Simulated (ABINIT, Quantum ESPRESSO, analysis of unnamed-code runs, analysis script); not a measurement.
# MgH2 (P4_2/mnm):H_i, transition levels from a 72-atom cell (Quantum ESPRESSO)

At which Fermi levels does H_i in MgH2 (P4_2/mnm) change its charge? Model: a cell of 72 host atoms with 1 H put in.

Program: Quantum ESPRESSO 7.5. Level of theory: Quantum ESPRESSO plane-wave DFT, PBEsol, GBRV 1.5 PBEsol potentials. Results are calculated unless marked as measured.

## (1) Set-up

The cell holds 73 atoms: 24 Mg and 49 H. Cell: a = 8.950 Å, b = 8.950 Å, c = 9.023 Å, α = 90.0°, β = 90.0°, γ = 90.0°. It derives from MgH2 (space group P4_2/mnm). Nearest the centre at fractional (0.440, 0.288, 0.826): H73 at 0.00 Å, H54 at 1.74 Å, Mg13 at 1.74 Å, H16 at 1.74 Å, H15 at 1.75 Å, H3 at 1.85 Å, Mg68 at 2.44 Å, Mg56 at 2.52 Å.

Structure file:

```xyz
73
Lattice="8.9503 0.0000 0.0000 0.0000 8.9503 0.0000 0.0000 0.0000 9.0228" Properties=species:S:1:pos:R:3 pbc="T T T"
Mg    2.2376    2.2376    1.5038
Mg    0.0000    0.0000    0.0000
H     3.1127    3.1127    0.0000
H     3.6000    0.8752    1.5038
H     1.3624    1.3624    0.0000
H     0.8752    3.6000    1.5038
Mg    2.2376    2.2376    4.5114
Mg    0.0000    0.0000    3.0076
H     3.1127    3.1127    3.0076
H     3.6000    0.8752    4.5114
H     1.3624    1.3624    3.0076
H     0.8752    3.6000    4.5114
Mg    2.2376    2.2376    7.5190
Mg    0.0000    0.0000    6.0152
H     3.1127    3.1127    6.0152
H     3.6000    0.8752    7.5190
H     1.3624    1.3624    6.0152
H     0.8752    3.6000    7.5190
Mg    2.2376    6.7128    1.5038
Mg    0.0000    4.4752    0.0000
H     3.1127    7.5879    0.0000
H     3.6000    5.3503    1.5038
H     1.3624    5.8376    0.0000
H     0.8752    8.0752    1.5038
Mg    2.2376    6.7128    4.5114
Mg    0.0000    4.4752    3.0076
H     3.1127    7.5879    3.0076
H     3.6000    5.3503    4.5114
H     1.3624    5.8376    3.0076
H     0.8752    8.0752    4.5114
Mg    2.2376    6.7128    7.5190
Mg    0.0000    4.4752    6.0152
H     3.1127    7.5879    6.0152
H     3.6000    5.3503    7.5190
H     1.3624    5.8376    6.0152
H     0.8752    8.0752    7.5190
Mg    6.7128    2.2376    1.5038
Mg    4.4752    0.0000    0.0000
H     7.5879    3.1127    0.0000
H     8.0752    0.8752    1.5038
H     5.8376    1.3624    0.0000
H     5.3503    3.6000    1.5038
Mg    6.7128    2.2376    4.5114
Mg    4.4752    0.0000    3.0076
H     7.5879    3.1127    3.0076
H     8.0752    0.8752    4.5114
H     5.8376    1.3624    3.0076
H     5.3503    3.6000    4.5114
Mg    6.7128    2.2376    7.5190
Mg    4.4752    0.0000    6.0152
H     7.5879    3.1127    6.0152
H     8.0752    0.8752    7.5190
H     5.8376    1.3624    6.0152
H     5.3503    3.6000    7.5190
Mg    6.7128    6.7128    1.5038
Mg    4.4752    4.4752    0.0000
H     7.5879    7.5879    0.0000
H     8.0752    5.3503    1.5038
H     5.8376    5.8376    0.0000
H     5.3503    8.0752    1.5038
Mg    6.7128    6.7128    4.5114
Mg    4.4752    4.4752    3.0076
H     7.5879    7.5879    3.0076
H     8.0752    5.3503    4.5114
H     5.8376    5.8376    3.0076
H     5.3503    8.0752    4.5114
Mg    6.7128    6.7128    7.5190
Mg    4.4752    4.4752    6.0152
H     7.5879    7.5879    6.0152
H     8.0752    5.3503    7.5190
H     5.8376    5.8376    6.0152
H     5.3503    8.0752    7.5190
H     3.9423    2.5799    7.4565
```

Screening for the image-charge correction: ε∞ = (4.17, 4.17, 4.22) along x, y and z, ε0 = (12.03, 12.03, 8.56) along x, y and z, from a response run on this crystal (DFPT, PBEsol, ph.x of Quantum ESPRESSO) at that run's own cell.

The cell's shortest repeat is 9.0 Å.

## (2) Quantum ESPRESSO: the charge states

Each charge needs its own total energy at its own relaxed structure. The first state starts from small random displacements of the atoms near the defect, and the others from the structure of a charge already relaxed. A uniform background keeps charged cells neutral.

Method: Quantum ESPRESSO plane-wave DFT, PBEsol, GBRV 1.5 PBEsol potentials. One state in full; the table below says how the others differ.

Input file pw.in:

```
&CONTROL
  calculation = 'relax'
  prefix = 'pwscf'
  outdir = './tmp'
  pseudo_dir = './pseudo'
  tprnfor = .true.
  disk_io = 'low'
  nstep = 70
  forc_conv_thr = 0.00078
  etot_conv_thr = 0.0001
/
&SYSTEM
  ibrav = 0
  nat = 73
  ntyp = 2
  ecutwfc = 40
  ecutrho = 324
  nbnd = 149
  occupations = 'fixed'
  tot_charge = -1
  nosym = .true.
/
&ELECTRONS
  conv_thr = 7d-08
  electron_maxstep = 100
  mixing_beta = 0.5
/
&IONS
  ion_dynamics = 'bfgs'
/
ATOMIC_SPECIES
Mg    24.3050 mg_pbesol_v1.4.uspp.F.UPF
H      1.0080 h_pbesol_v1.4.uspp.F.UPF
CELL_PARAMETERS angstrom
   8.9503421992    0.0000000000    0.0000000000
   0.0000000000    8.9503421992    0.0000000000
   0.0000000000    0.0000000000    9.0228203409
ATOMIC_POSITIONS crystal
Mg     0.2490045663    0.2493603035    0.1612508956
Mg     0.0000000000    0.0000000000    0.0000000000
H      0.3446871227    0.3508225160   -0.0034909478
[... 9 atom lines left out ...]
Mg     0.2468161672    0.2515412283    0.8290442420
[... 1 atom line left out ...]
H      0.3454441145    0.3448795917    0.6625354311
H      0.3984012688    0.0938369617    0.8343630230
[... 17 atom lines left out ...]
H      0.3991127622    0.5947022048    0.8298856452
[... 6 atom lines left out ...]
H      0.6521770045    0.1474451958   -0.0028752915
[... 7 atom lines left out ...]
Mg     0.7496417257    0.2537697369    0.8374074515
[... 3 atom lines left out ...]
H      0.6515120186    0.1485425102    0.6625553667
H      0.6003264789    0.4023650834    0.8382632596
[... 1 atom line left out ...]
Mg     0.4998004840    0.5022800629    0.0050550569
[... 11 atom lines left out ...]
Mg     0.4967994958    0.5040124118    0.6644787209
[... 4 atom lines left out ...]
H      0.4357805277    0.2909774973    0.8277480402
K_POINTS crystal
1
0.25 0.25 0.25 1.0
```

Input file pp_potential.in:

```
&INPUTPP
  prefix = 'pwscf'
  outdir = './tmp'
  filplot = 'potential.dat'
  plot_num = 11
/
&PLOT
  nfile = 1
  filepp(1) = 'potential.dat'
  iflag = 3
  output_format = 6
  fileout = 'potential.cube'
/
```

Run with:

```
OMP_NUM_THREADS=1 mpirun -n 8 pw.x -in pw.in > pw.out
OMP_NUM_THREADS=1 mpirun -n 8 pp.x -in pp_potential.in > pp_potential.out
```

Output:

```text
[shortened: banners, details of potentials and solvers, and blank lines are left out]
     bravais-lattice index     =            0
     lattice parameter (alat)  =      16.9137  a.u.
     unit-cell volume          =    4877.7349 (a.u.)^3
     number of atoms/cell      =           73
     number of atomic types    =            2
     number of electrons       =       290.00
     number of Kohn-Sham states=          149
     kinetic-energy cutoff     =      40.0000  Ry
     charge density cutoff     =     324.0000  Ry
     scf convergence threshold =      7.0E-08
     mixing beta               =       0.5000
     number of iterations used =            8  plain     mixing
     energy convergence thresh.=      1.0E-04
     force convergence thresh. =      7.8E-04
     Exchange-correlation= SLA  PW   PSX  PSC
                           (   1   4  10   8   0   0   0)
     nstep                     =           70
     crystal axes: (cart. coord. in units of alat)
               a(1) = (   1.000000   0.000000   0.000000 )
               a(2) = (   0.000000   1.000000   0.000000 )
               a(3) = (   0.000000   0.000000   1.008098 )
     PseudoPot. # 1 for Mg read from file:
     mg_pbesol_v1.4.uspp.F.UPF
     Pseudo is Ultrasoft, Zval = 10.0
[...]
PseudoPot. # 2 for H  read from file:
     h_pbesol_v1.4.uspp.F.UPF
     Pseudo is Ultrasoft, Zval =  1.0
     atomic species   valence    mass     pseudopotential
     Mg               10.00    24.30500     Mg( 1.00)
     H                 1.00     1.00800     H ( 1.00)
     No symmetry found
     site n.     atom                  positions (alat units)
[...]
Total force =     0.003318     Total SCF correction =     0.000029
[...]
number of scf cycles    =  45
     number of bfgs steps    =  44
     energy             old  =   -3059.7257473360 Ry
     energy             new  =   -3059.7257788880 Ry
     CASE: energy            _new < energy            _old
     new trust radius        =       0.0065700453 bohr
[...]
ATOMIC_POSITIONS (crystal)
Mg               0.2438231545        0.2456234778        0.1656647903
[...]
Self-consistent Calculation
     iteration #  1     ecut=    40.00 Ry     beta= 0.50
     total energy              =   -3059.72579731 Ry
     estimated scf accuracy    <       0.00001515 Ry
     iteration #  2     ecut=    40.00 Ry     beta= 0.50
[...]
total energy              =   -3059.72579758 Ry
     estimated scf accuracy    <          1.1E-09 Ry
     iteration #  6     ecut=    40.00 Ry     beta= 0.50
[...]
k = 0.2500 0.2500 0.2480 ( 20853 PWs)   bands (ev):
   -71.6154 -71.6063 -71.5801 -71.5709 -71.5694 -71.5335 -71.5307 -71.5295
[...]
highest occupied, lowest unoccupied level (ev):     2.9050    5.6489
!    total energy              =   -3059.72579759 Ry
     estimated scf accuracy    <          8.5E-11 Ry
[...]
convergence has been achieved in   6 iterations
     Forces acting on atoms (cartesian axes, Ry/au):
     atom    1 type  1   force =     0.00037716   -0.00001003    0.00007926
[...]
Total force =     0.002927     Total SCF correction =     0.000024
[...]
bfgs converged in  46 scf cycles and  45 bfgs steps
[...]
End of BFGS Geometry Optimization
     Final energy             =   -3059.7257975851 Ry
[...]
ATOMIC_POSITIONS (crystal)
Mg               0.2438231545        0.2456234778        0.1656647903
[...]
JOB DONE.
```

Wall time 13 min (8 MPI ranks of Arm Neoverse V2, shared host); peak memory 2.9 GiB; 1.7 h of CPU time.

The runs, on 8 MPI ranks of Arm Neoverse V2, shared host:

| charge | moment held (μB) | k-points | occupations | outcome | force calls | largest force component (eV/Å) | time |
| --- | --- | --- | --- | --- | --- | --- | --- |
| −1 | no spin | one point at (¼, ¼, ¼) | fixed | converged | 46 | 0.019 | 13 min |
| +1 | no spin | one point at (¼, ¼, ¼) | fixed | converged | 33 | 0.014 | 9.5 min |
| 0 | 1 | one point at (¼, ¼, ¼) | fixed | converged | 25 | 0.015 | 14 min |

## (3) Corrections and levels

A charged cell interacts with its periodic copies and the background. The energy of a point charge, screened by the host's static dielectric constant, removes the leading part. The potential at far atoms (Gaussian weight of 0.7 Å), less the host's and less the model's, gives a shift, which enters times the charge.

The host is the defect-free supercell at the same k-points; band edges come from the unit cell, dense mesh. Chemical potentials: H (H2 molecule) and Mg (hcp), in the same program.

Quantum ESPRESSO, by state, in eV:

| charge | moment (μB) | energy over the host, electrons at the valence top | point-charge term | shift at far sites | its spread | correction |
| --- | --- | --- | --- | --- | --- | --- |
| −1 | 0 | -11.941 | 0.210 | 0.108 | 0.148 | 0.101 |
| +1 | 0 | -16.938 | 0.210 | -0.025 | 0.173 | 0.185 |
| 0 | 1 | -13.459 | 0.000 | 0.039 | 0.048 | 0.000 |

Potentials at atomic sites for charge −1, some of the atoms:

| atom | distance from the model charge, at the starting site (Å) | potential less the host's (eV) | point-charge model (eV) |
| --- | --- | --- | --- |
| Mg13 | 1.498 | 0.109 | 0.538 |
| Mg56 | 2.438 | 0.043 | 0.143 |
| H54 | 2.770 | 0.471 | 0.125 |
| H5 | 3.236 | 0.517 | 0.039 |
| H4 | 3.522 | 0.068 | -0.028 |
| H28 | 4.056 | 0.235 | -0.052 |
| H59 | 4.187 | 0.048 | -0.029 |
| H23 | 4.402 | -0.039 | -0.039 |
| H9 | 4.562 | 0.179 | -0.069 |
| H60 | 4.828 | -0.063 | -0.080 |
| H70 | 5.106 | 0.074 | -0.036 |
| Mg19 | 5.391 | -0.033 | -0.088 |
| H57 | 5.590 | 0.505 | -0.070 |
| H58 | 5.827 | 0.070 | -0.099 |
| Mg8 | 6.497 | -0.103 | -0.116 |

Levels between the charges obtained, the lowest state of each, in eV from the valence top:

| level | corrected | uncorrected |
| --- | --- | --- |
| (+1/0) | 3.294 | 3.479 |
| (0/−1) | 1.620 | 1.519 |

Limit set by the element alone; other compounds of these elements are not counted. Chemical potentials from the elements' reference states: H 0.00 eV, Mg -0.66 eV. Formation energies (H-rich), with the Fermi level at the valence top and at the conduction bottom (gap 3.52 eV):

| charge | at valence top (eV) | at conduction bottom (eV) | correction included (eV) |
| --- | --- | --- | --- |
| +1 | -1.16 | 2.36 | 0.19 |
| 0 | 2.13 | 2.13 | 0.00 |
| −1 | 3.75 | 0.23 | 0.10 |

```csv
Fermi level (eV),lowest formation energy (eV)
0.00,-1.16
0.32,-0.84
0.64,-0.52
0.96,-0.20
1.28,0.12
1.60,0.44
1.92,0.76
2.24,1.08
2.56,1.19
2.88,0.87
3.20,0.55
3.52,0.23
```

Limit set by the element alone; other compounds of these elements are not counted. Chemical potentials from the elements' reference states: Mg 0.00 eV, H -0.33 eV. Formation energy by charge state (Mg-rich; gap 3.52 eV):

| charge | at valence top (eV) | at conduction bottom (eV) | correction included (eV) |
| --- | --- | --- | --- |
| +1 | -0.83 | 2.69 | 0.19 |
| 0 | 2.46 | 2.46 | 0.00 |
| −1 | 4.08 | 0.56 | 0.10 |

(Fermi level (eV), lowest formation energy (eV)): (0.00, -0.83), (0.32, -0.51), (0.64, -0.19), (0.96, 0.13), (1.28, 0.45), (1.60, 0.77), (1.92, 1.09), (2.24, 1.41), (2.56, 1.52), (2.88, 1.20), (3.20, 0.88), (3.52, 0.56)

## (4) Summary of results

```
gap of the host                                                                                             : 3.52 eV
level (plus 1/minus 1)                                                                                      : 2.46 eV above the valence top
formation energy at charge plus 1, Fermi level at the valence top, the exchanged atoms from their elements  : -1.16 eV
formation energy at charge 0, Fermi level at the valence top, the exchanged atoms from their elements       : 2.13 eV
formation energy at charge minus 1, Fermi level at the valence top, the exchanged atoms from their elements : 3.75 eV
```

**Reading.** With Quantum ESPRESSO, H_i has (+1/−1) at 2.46 eV above the valence top, in a gap of 3.52 eV (charges −1 to +1 were run). The largest correction, 0.185 eV at charge +1, is 0.210 eV from the point charge and -0.025 eV from the shift. The step into charge 0 lies higher than the step out of it, so by these energies that charge is never the lowest (negative-U order). (+1/0) stands at 3.29 eV corrected and at 3.44 eV with the shift of the neutral cell alone; the second value is within 0.25 eV of a band edge or past it. The correction assumes a bound carrier. The largest move off an ideal site is 1.0 Å at charge 0 and 1.4 Å at +1; each charge was relaxed from one start, so a lower structure may have been missed. The added atom ends up to 1.3 Å from its starting site, where the model charge stands; other sites weren't tried, so a charge may sit in a place that isn't its lowest. The potential shift scatters over the far sites; times the charge that is up to 0.17 eV, a measure of how far the corrections hold. Under H-rich conditions the lowest formation energy of the charges run is negative for Fermi levels from 0.00 to 1.16 eV. Under Mg-rich conditions the lowest formation energy of the charges run is negative for Fermi levels from 0.00 to 0.83 eV. The elemental reference is the H2 molecule, taken at 0 K, with no correction of the binding and no zero-point energy. Keep in mind: one k-point off the zone centre stands for the whole zone; periodic copies of the defect are only 9.0 Å apart; PBEsol makes the gap too small and tends to spread out bound carriers.

[Logs are printed without paths, hosts, clocks, repeated set-up lines and the standing remarks that a program may print on its own settings, such as how far it seeks lower states.]

[Hosts, paths, dates, database ids (printed as entryN), source tags and the programs' standing remarks are cut or masked in the printed files.]

[Where a table of states has a column of steps, it counts the stored structures, which are thinned; the runs took as many ionic steps or more.]

[For some hosts the program warned that the k-mesh of the response run may be too coarse for force constants and the static dielectric constant; such warnings are not shown here.]
